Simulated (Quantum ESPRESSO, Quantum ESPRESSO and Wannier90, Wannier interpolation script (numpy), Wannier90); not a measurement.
**Ni: Hall response at cheaper and tighter settings**

Aim: repeat the whole chain for Ni with tighter settings, and see what each step buys.

Method: PBE, plane waves, spinors with spin–orbit coupling; Wannier interpolation, in Quantum ESPRESSO and Wannier90.

**What experiment says.** Anomalous Hall conductivity: -646 S/cm (counted along the magnetisation); bulk nickel, as quoted in X. Wang, D. Vanderbilt, J. R. Yates and I. Souza, arXiv:0708.0858 (2007), Table II.

### Step 1. Starting point

It takes space group Fm-3m (No. 225, cubic). The conventional cell has a = 3.524 Å, b = 3.524 Å, c = 3.524 Å, α = 90.00°, β = 90.00°, γ = 90.00°. Nearest to Ni lie 12 Ni at 2.49 Å.

The cell is taken from the Crystallography Open Database. 

### Step 2. Self-consistent run, Quantum ESPRESSO

Anomalous and spin Hall currents need spin–orbit coupling here, so the states are spinors from the start. The run fixes the density and the energy scale for the windows of the Wannier step. With the coupling on, the direction of the moments lowers the symmetry and decides which components may be finite.

Starting order: parallel moments, majority spin along (0.00, 0.00, 1.00).

Contents of scf.in:

```
&control
  calculation = 'scf', prefix = 'w', outdir = './tmp', pseudo_dir = './pseudo'
/
&system
  ibrav = 0, nat = 1, ntyp = 1
  ecutwfc = 74
  occupations = 'smearing', smearing = 'fd', degauss = 0.003675
  nbnd = 29
  noncolin = .true., lspinorb = .true.
  starting_magnetization(1) = 0.083, angle1(1) = 0.0000, angle2(1) = 0.0000
/
&electrons
  conv_thr = 1e-09, mixing_beta = 0.4, mixing_mode = 'plain', electron_maxstep = 100
/
CELL_PARAMETERS angstrom
 0.00000000 1.76193500 1.76193500
 1.76193500 0.00000000 1.76193500
 1.76193500 1.76193500 0.00000000
ATOMIC_SPECIES
 Ni 1.0 Ni.upf
ATOMIC_POSITIONS crystal
 Ni 0.00000000 0.00000000 0.00000000
K_POINTS automatic
 8 8 8 0 0 0
```

On the command line:

```bash
OMP_NUM_THREADS=1 mpirun -n 4 pw.x -nk 4 -in scf.in > scf.out
```

What it wrote:

```text
[excerpt: banner, timings and solver notes left out]
Program PWSCF v.7.5 starts
     bravais-lattice index     =            0
     lattice parameter (alat)  =       4.7087  a.u.
     unit-cell volume          =      73.8238 (a.u.)^3
     number of atoms/cell      =            1
     number of atomic types    =            1
     number of electrons       =        18.00
     number of Kohn-Sham states=           29
[...]
Called by *egterg:
     Called by h_psi:
                                        0.00s GPU  (     607 calls)
     General routines
     Parallel routines
=------------------------------------------------------------------------------=
   JOB DONE.
=------------------------------------------------------------------------------=
=------------------------------------------------------------------------------=
   JOB DONE.
=------------------------------------------------------------------------------=
[key lines of the parts left out:]
total magnetization       =    -0.00     0.00     0.70 Bohr mag/cell
!    total energy              =    -335.50871799 Ry
the Fermi energy is    18.4849 ev
convergence has been achieved in  11 iterations
```

Run time: 11 s. Hardware: 4 MPI ranks of Arm Neoverse V2, shared host.

Read from the output:

```yaml
fermi_energy: 18.48 eV
magnetization: 0, 0, 0.7 μB
absolute_magnetization: 0.79 μB
```

The run ends ferromagnetic, in the typed pattern.

### Step 3. States on the Wannier mesh

This interface needs every point of a uniform mesh, without symmetry, and many empty states for the outer window.

Contents of nscf.in:

```
&control
  calculation = 'nscf', prefix = 'w', outdir = './tmp', pseudo_dir = './pseudo', verbosity = 'low'
/
&system
  ibrav = 0, nat = 1, ntyp = 1
  ecutwfc = 74
  occupations = 'smearing', smearing = 'fd', degauss = 0.003675
  nbnd = 46
  noncolin = .true., lspinorb = .true.
  starting_magnetization(1) = 0.083, angle1(1) = 0.0000, angle2(1) = 0.0000
  nosym = .true., noinv = .true.
/
&electrons
  conv_thr = 1e-09, mixing_beta = 0.4, mixing_mode = 'plain', electron_maxstep = 100, diago_full_acc = .true.
/
CELL_PARAMETERS angstrom
 0.00000000 1.76193500 1.76193500
 1.76193500 0.00000000 1.76193500
 1.76193500 1.76193500 0.00000000
ATOMIC_SPECIES
 Ni 1.0 Ni.upf
ATOMIC_POSITIONS crystal
 Ni 0.00000000 0.00000000 0.00000000
K_POINTS crystal
125
 0.0000000000 0.0000000000 0.0000000000 0.00800000
 0.0000000000 0.0000000000 0.2000000000 0.00800000
 0.0000000000 0.0000000000 0.4000000000 0.00800000
 ... (the rest of the uniform mesh)
```

On the command line:

```bash
OMP_NUM_THREADS=1 mpirun -n 4 pw.x -nk 4 -in nscf.in > nscf.out
```

What it wrote:

```text
[excerpt: banner, timings and solver notes left out]
[banner, memory and clock lines left out]
     bravais-lattice index     =            0
     lattice parameter (alat)  =       4.7087  a.u.
     unit-cell volume          =      73.8238 (a.u.)^3
     number of atoms/cell      =            1
     number of atomic types    =            1
     number of electrons       =        18.00
     number of Kohn-Sham states=           46
     kinetic-energy cutoff     =      74.0000  Ry
     charge density cutoff     =     296.0000  Ry
[...]
new r_m :   0.4125 (alat units)  1.9424 (a.u.) for type    1
     The potential is recalculated from file :
     ./tmp/w.save/charge-density
     Starting wfcs are   20 randomized atomic wfcs +   26 random wfcs
     Band Structure Calculation
     End of band structure calculation
     Number of k-points >= 100: set verbosity='high' to print the bands.
     the Fermi energy is    18.5171 ev
     (compare with:    18.4849 eV, computed in scf)
     XML data file, pseudopotentials, collected wavefunctions
                                        0.00s GPU  (     798 calls)
                                        0.00s GPU  (     798 calls)
```

Run time: 21 s. Hardware: 4 MPI ranks.

### Step 4. The interface to Wannier90

Overlaps between neighbouring points give spreads and the position operator; the spin matrices serve the spin current.

Contents of pw2wan.in:

```
&inputpp
  outdir = './tmp', prefix = 'w', seedname = 'w'
  write_mmn = .true., write_amn = .true., write_spn = .true., spn_formatted = .true., write_uHu = .true.
/
```

On the command line:

```bash
OMP_NUM_THREADS=1 mpirun -n 4 pw2wannier90.x -in pw2wan.in > pw2wannier90.out
```

What it wrote:

```text
[excerpt: banner, timings and solver notes left out]
[banner, memory and clock lines left out]
     Reading nscf_save data
     ./tmp/w.save/
     IMPORTANT: XC functional enforced from input :
     Exchange-correlation= PBE
                           (   1   4   3   4   0   0   0)
     Any further DFT definition will be discarded
     Please, verify this is what you really want
     Reading collected, re-writing distributed wavefunctions
      Spin CASE ( non-collinear )
  Wannier mode is: standalone
  -----------------
  *** Reading nnkp
  -----------------
[...]
0.000000    0.000000    0.000000  0  1  1    1.000000
    0.000000    0.000000    0.000000  1  1  1    1.000000
[... cut ...]
  ---------------
  Number of local k points =      125
  MMN calculated
  ------------------
  *** Compute  Spin
  ------------------
  Number of local k points =      125
  SPIN calculated
  ----------------
  *** Compute Orb
  ----------------
  *** Compute  uHu
  Number of local k points =      125
  uHu calculated
  *** SHC terms are not computed
  ----------------
  *** Write bands
  ----------------
  *** Plot info is not printed
  *** Parity info is not printed
  ------------
  *** Stop pp
  ------------
     Internal routines:
     Internal routines:
```

Elapsed: 19 s, on 4 MPI ranks.

### Step 5. Wannier90

The subspace is chosen for smoothness across the zone with the frozen states kept; with no localisation steps the functions are the projections of the trial orbitals on that subspace.

Contents of w.win:

```
num_wann = 18
num_bands = 38
exclude_bands = 1-8
dis_win_max = 59.97
dis_froz_max = 20.48
dis_num_iter = 100
dis_conv_tol = 1e-7
dis_mix_ratio = 0.8
num_iter = 0
conv_tol = 1e-6
conv_window = 4
num_print_cycles = 50
guiding_centres = true
spinors = true
spn_formatted = true
write_u_matrices = true
begin projections
f=0.000000,0.000000,0.000000:s;p;d
end projections
begin unit_cell_cart
ang
 0.00000000 1.76193500 1.76193500
 1.76193500 0.00000000 1.76193500
 1.76193500 1.76193500 0.00000000
end unit_cell_cart
begin atoms_frac
Ni 0.00000000 0.00000000 0.00000000
end atoms_frac
mp_grid = 5 5 5
begin kpoints
 0.0000000000 0.0000000000 0.0000000000
 0.0000000000 0.0000000000 0.2000000000
 0.0000000000 0.0000000000 0.4000000000
 ... (the rest of the uniform mesh)
end kpoints
```

On the command line:

```bash
OMP_NUM_THREADS=1 mpirun -n 4 wannier90.x w > wannier90.out
```

What it wrote:

```text
[excerpt: banners, tables of k-points and intermediate centres left out]
                                    SYSTEM
                                    ------
                              Lattice Vectors (Ang)
                    a_1     0.000000   1.761935   1.761935
                    a_2     1.761935   0.000000   1.761935
                    a_3     1.761935   1.761935   0.000000
                   Unit Cell Volume:      10.93955  (Ang^3)
                        Reciprocal-Space Vectors (Ang^-1)
                    b_1    -1.783035   1.783035   1.783035
[...]
 All done: wannier90 exiting
```

This step gave:

```yaml
gauge_invariant_spread: 9.732 Å²
diagonal_spread: 4.05e-5 Å²
off_diagonal_spread: 8.743 Å²
total_spread: 18.47 Å²
```

Interpolated by postw90 (geninterp) along a path through the zone, the model misses the run's bands near the Fermi energy by 32 meV r.m.s. (284 meV at most).

### Step 6. Berry-phase sums

Now the model is summed over the zone. Several meshes show the convergence; the finer ones use the symmetry of the state to skip equivalent points.

A script takes Wannier90's subspace and gauge as they are, with no iterations of its own, and reads the exact spin matrices. Pairs of states closer than 0.02 eV are damped in the spin and orbital sums (the key broadening serves the optics alone). Meshes are rounded to multiples of the Wannier mesh, and the results are averaged over the point group, which imposes its zeros and equalities. The key l_leaves_out drops the listed p shells from the orbital operator. Vectors are given as (σ_yz, σ_zx, σ_xy). The axis is that of the majority spin, which the programs print as a positive magnetization (up less down electrons); the magnetic moment of electrons points against their spin, so papers that count along it give the other sign.

Contents of berry.in:

```
seed = w
model = wannier90
reduce_mesh = true
fermi_energy = 18.48486
temperature = 100
threads = 4
electrons = 10
moments = -0.000 0.000 0.738
meshes = 50 50 50  105 105 105  155 155 155
outer_window = 9.16 59.97
frozen_window = 9.16 20.48
l_leaves_out = 2  # p shells of the metals
broadening = 0.1
plane = -0.5 -0.0 -0.5  1 0 0  0 0 1
plane_points = 61
node_window = 0.2
node_mesh = 14
```

On the command line:

```bash
python berry.py berry.in
```

What it wrote:

```text
Wannier interpolation of Berry-phase quantities

 bands 38, functions 18, k-points 125 (5 5 5), neighbours 8
 states in the outer window: 22 to 36; frozen: 10 to 12
 subspace: Omega_I = 9.7320 A^2 [...]; least singular value of the projections 2.74e-01; [...]; share on the trial orbitals 0.9734
 total spread 18.4748 A^2
   n      centre (A)                     spread (A^2)
   1    0.0000    0.0000    0.0000     1.6597
   2    0.0000    0.0000    0.0000     1.6696
   3    0.0000    0.0000    0.0000     1.7111
   4    0.0000    0.0000    0.0000     1.7226
   5    0.0000    0.0000    0.0000     1.7110
   6    0.0000    0.0000    0.0000     1.7226
[...]
sums are averaged over 16 operations of the point group (8 with time reversal)
 Fermi level of the model for 10 electrons at 100 K: 18.4967 eV (+12 meV from the typed one)
 model ready after 7 s

 anomalous Hall conductivity at the Fermi level (S/cm)
   mesh            T = 0: yz          zx          xy    |  T: yz          zx          xy       seconds   points summed
   50   50   50          0.0         0.0      2408.5  |         0.0         0.0      2377.6      15.8    125000
  105  105  105          0.0         0.0      2429.4  |         0.0         0.0      2436.9      11.5     90750
  155  155  155          0.0         0.0      2425.2  |         0.0         0.0      2424.8      34.2    272000
 mesh 50 50 50: spin Hall z:xy x:yz y:zx    1386.3    2162.1    1964.6; orbital    1402.3    1476.4    1477.4; Nernst   0.000   0.000  -3.332
 mesh 105 105 105: spin Hall z:xy x:yz y:zx    1350.2    2182.7    1978.3; orbital    1389.6    1473.7    1489.1; Nernst   0.000   0.000  -2.281
 mesh 155 155 155: spin Hall z:xy x:yz y:zx    1369.1    2193.5    2000.2; orbital    1400.4    1473.0    1479.9; Nernst   0.000   0.000  -3.140
 largest part removed by the averaging on the shifted mesh 50 50 50 (noise of model and mesh): ahc 107, shc 101, ohc 50

 at the Fermi level, T = 100 K: states below 10.000, density of states 1.578 /eV a cell
 anomalous Nernst conductivity yz zx xy (A/(m K)):     0.000     0.000    -3.140
 plasma energies xx yy zz (eV):    7.459    7.459    7.424
 spin moment of the model (muB):    0.000    0.000    0.656
 orbital moment about the atoms (muB):   0.0000   0.0000   0.0563
 spin Hall conductivity ((hbar/e) S/cm); rows current, columns field
   x         0.0        0.0        0.0
             0.0        0.0     2193.5
             0.0    -2000.2        0.0
   y         0.0        0.0    -2193.5
             0.0        0.0        0.0
          2000.2        0.0        0.0
   z         0.0     1369.1        0.0
         -1369.1        0.0        0.0
             0.0        0.0        0.0
 orbital (atom-centred) Hall conductivity ((hbar/e) S/cm); rows current, columns field
   x         0.0        0.0        0.0
             0.0        0.0     1473.0
             0.0    -1479.9        0.0
   y         0.0        0.0    -1473.0
             0.0        0.0        0.0
          1479.9        0.0        0.0
   z         0.0     1400.4        0.0
         -1400.4        0.0        0.0
             0.0        0.0        0.0
[...]
curvature map on 61 x 61 points: largest |Omega| x y z (A^2)      660.7      673.2      731.3

 touching points of neighbouring bands within 0.2 eV: 34 found (4 s; the search isn't exhaustive)
    k (fractional)              lower band  E-EF (eV)  Chern number
   0.3730   0.3730   0.2501       11      -0.003       -1
   0.4675   0.4622  -0.0703        8       0.028 line or unresolved
   0.4704   0.4600  -0.0696        8       0.029 line or unresolved
  -0.3558  -0.3558   0.0000       11      -0.056       -1
   0.3558   0.3558   0.0000       11      -0.056       +1
   0.1229   0.1229  -0.2501       11      -0.003       -1
  -0.3730  -0.3730  -0.2501       11      -0.003       +1
   0.4620  -0.4678  -0.0058        8       0.028 line or unresolved
  -0.4678   0.4620  -0.0058        8       0.028 line or unresolved
  -0.3730  -0.1229   0.0000       11      -0.003       +1
  -0.1229  -0.3730   0.0000       11      -0.003       +1
   0.3730   0.1229   0.0000       11      -0.003       -1
   0.1229   0.3730   0.0000       11      -0.003       -1
   0.0506  -0.4494   0.5000        8       0.013       +1
  -0.4494   0.0506   0.5000        8       0.013       +1
  -0.4639   0.4656   0.0017        8       0.028 line or unresolved
   0.4656  -0.4639   0.0017        8       0.028 line or unresolved
   0.3804   0.3804   0.0000       10      -0.013       -1
  -0.1229  -0.1229   0.2501       11      -0.003       +1
  -0.0506   0.4494  -0.5000        8       0.013       -1
   0.4494  -0.0506  -0.5000        8       0.013       -1
  -0.0576   0.3637   0.3061        9      -0.155 line or unresolved
   0.3637  -0.0576   0.3061        9      -0.155 line or unresolved
  -0.3804  -0.3804   0.0000       10      -0.013       +1
   0.3813   0.3813  -0.0167        9      -0.014       +1
  -0.4609  -0.4692   0.0699        8       0.028 line or unresolved
  -0.0335   0.3643   0.3714        9      -0.074       -1
   0.3643  -0.0335   0.3714        9      -0.074       -1
   0.0629   0.3581   0.4210        9      -0.190 line or unresolved
   0.3581   0.0629   0.4210        9      -0.190 line or unresolved
  -0.3950  -0.3950   0.0000        8       0.010       +1
   0.3979   0.3979   0.0167        9      -0.014       +1
   0.0335   0.4049   0.3977        9      -0.074       +1
   0.4049   0.0335   0.3977        9      -0.074       +1

 done after 74 s
```

The job ended after 74 s (4 threads; peak memory 0.19 GiB).

The model follows the run's bands within 1.5 eV of the Fermi energy to 32 meV r.m.s. and 284 meV at worst, inside the 50 and 400 meV that were set as limits.

On the meshes from coarse to fine the Hall conductivity along the spin axis at 100 K reads 2378, 2437 and 2425 S/cm. The last step changes it by under 1 %, so at the Fermi energy the sum has settled for this model.

On the meshes from coarse to fine the spin Hall component z:xy at 100 K reads 1386, 1350 and 1369 (hbar/e) S/cm. The last step changes it by about 1 %, so at the Fermi energy the sum has settled for this model.

T = 100 K, mesh [155, 155, 155]. Anomalous Hall conductivity, xy against shift of the Fermi energy, zero at the neutral filling:

```csv
shift of the Fermi energy (eV),"anomalous Hall conductivity, xy (S/cm)"
-1.50,-1618
-1.40,-865
-1.30,-510
-1.20,-693
-1.10,-1339
-1.00,-1678
-0.90,-2013
-0.80,-3306
-0.65,-2199
-0.55,-728
-0.45,-475
-0.35,-282
-0.25,-21.9
-0.15,386
-0.05,1586
0.00,2425
0.05,2267
0.15,1456
0.25,1218
0.35,689
0.45,343
0.55,250
0.65,193
0.80,140
0.90,116
1.00,98
1.10,84
1.20,72.7
1.30,63.7
1.40,56.4
1.50,50.2
```

T = 100 K, mesh [155, 155, 155]. The spin Hall conductivity, z:xy by shift of the Fermi energy, zero at the neutral filling:

shift of the Fermi energy (eV), spin Hall conductivity, z:xy ((hbar/e) S/cm) and a bar from the least value:
```
    -1.50       -712 
    -1.35       -634 #
    -1.20       -212 #######
    -1.05        -88 ########
    -0.95        300 #############
    -0.80       1592 ##############################
    -0.65        531 ################
    -0.50        252 #############
    -0.35        268 #############
    -0.20        406 ###############
    -0.05        977 ######################
     0.00       1369 ###########################
     0.05       1353 ###########################
     0.20        986 ######################
     0.35        475 ###############
     0.50        255 #############
     0.65        192 ############
     0.80        155 ###########
     0.95        129 ###########
     1.05        116 ###########
     1.20        100 ###########
     1.35         88 ##########
     1.50         78 ##########
```

### Step 7. The state with spin–orbit coupling, Quantum ESPRESSO

The chain is run anew with the cutoff, the self-consistent mesh, the Wannier mesh and the top of the frozen window raised together, so their effects aren't told apart.

Starting order: parallel moments, majority spin along (0.00, 0.00, 1.00).

Changes to scf.in since step 2:

```diff
@@ -5,3 +5,3 @@
   ibrav = 0, nat = 1, ntyp = 1
-  ecutwfc = 74
+  ecutwfc = 83
   occupations = 'smearing', smearing = 'fd', degauss = 0.003675
@@ -23,2 +23,2 @@
 K_POINTS automatic
- 8 8 8 0 0 0
+ 10 10 10 0 0 0
```

On the command line:

```bash
OMP_NUM_THREADS=1 mpirun -n 4 pw.x -nk 4 -in scf.in > scf.out
```

What it wrote:

```text
[excerpt: banner, timings and solver notes left out]
[banner, memory and clock lines left out]
     bravais-lattice index     =            0
     lattice parameter (alat)  =       4.7087  a.u.
     unit-cell volume          =      73.8238 (a.u.)^3
     number of atoms/cell      =            1
     number of atomic types    =            1
     number of electrons       =        18.00
[...]
xc contribution           =     -42.83862785 Ry
     ewald contribution        =    -223.07584162 Ry
     total magnetization       =     0.00    -0.00     0.72 Bohr mag/cell
     absolute magnetization    =     0.82 Bohr mag/cell
     convergence has been achieved in  11 iterations
     XML data file, charge density, pseudopotentials, collected wavefunctions
                                        0.00s GPU  (    1067 calls)
                                        0.00s GPU  (    1067 calls)
[key lines of the parts left out:]
!    total energy              =    -335.53391388 Ry
the Fermi energy is    18.5048 ev
```

It took 26 s on 4 MPI ranks.

Numbers from this step:

* Fermi energy: 18.50 eV
* magnetization: 0, 0, 0.72 μB
* absolute magnetization: 0.82 μB

The run ends ferromagnetic, in the typed pattern.

Against the run before, the free energy moves by -343 meV an atom.

[end of part 1 of 3]

[Logs and program files are shortened in this print: banners, set-up blocks, solver, clock and traceback lines can be left out without a mark of their own.]

[Logs are printed without paths, hosts, clocks, repeated set-up lines and the standing remarks that a program may print on its own settings, such as how far it seeks lower states.]

[Hosts, paths, dates, database ids (printed as entryN), source tags and the programs' standing remarks are cut or masked in the printed files.]

[Where a cell is said to come from a database of computed structures, the database is the Materials Project.]

[Lattice constants of own cells that a recipe calls measured were typed without a cited source.]
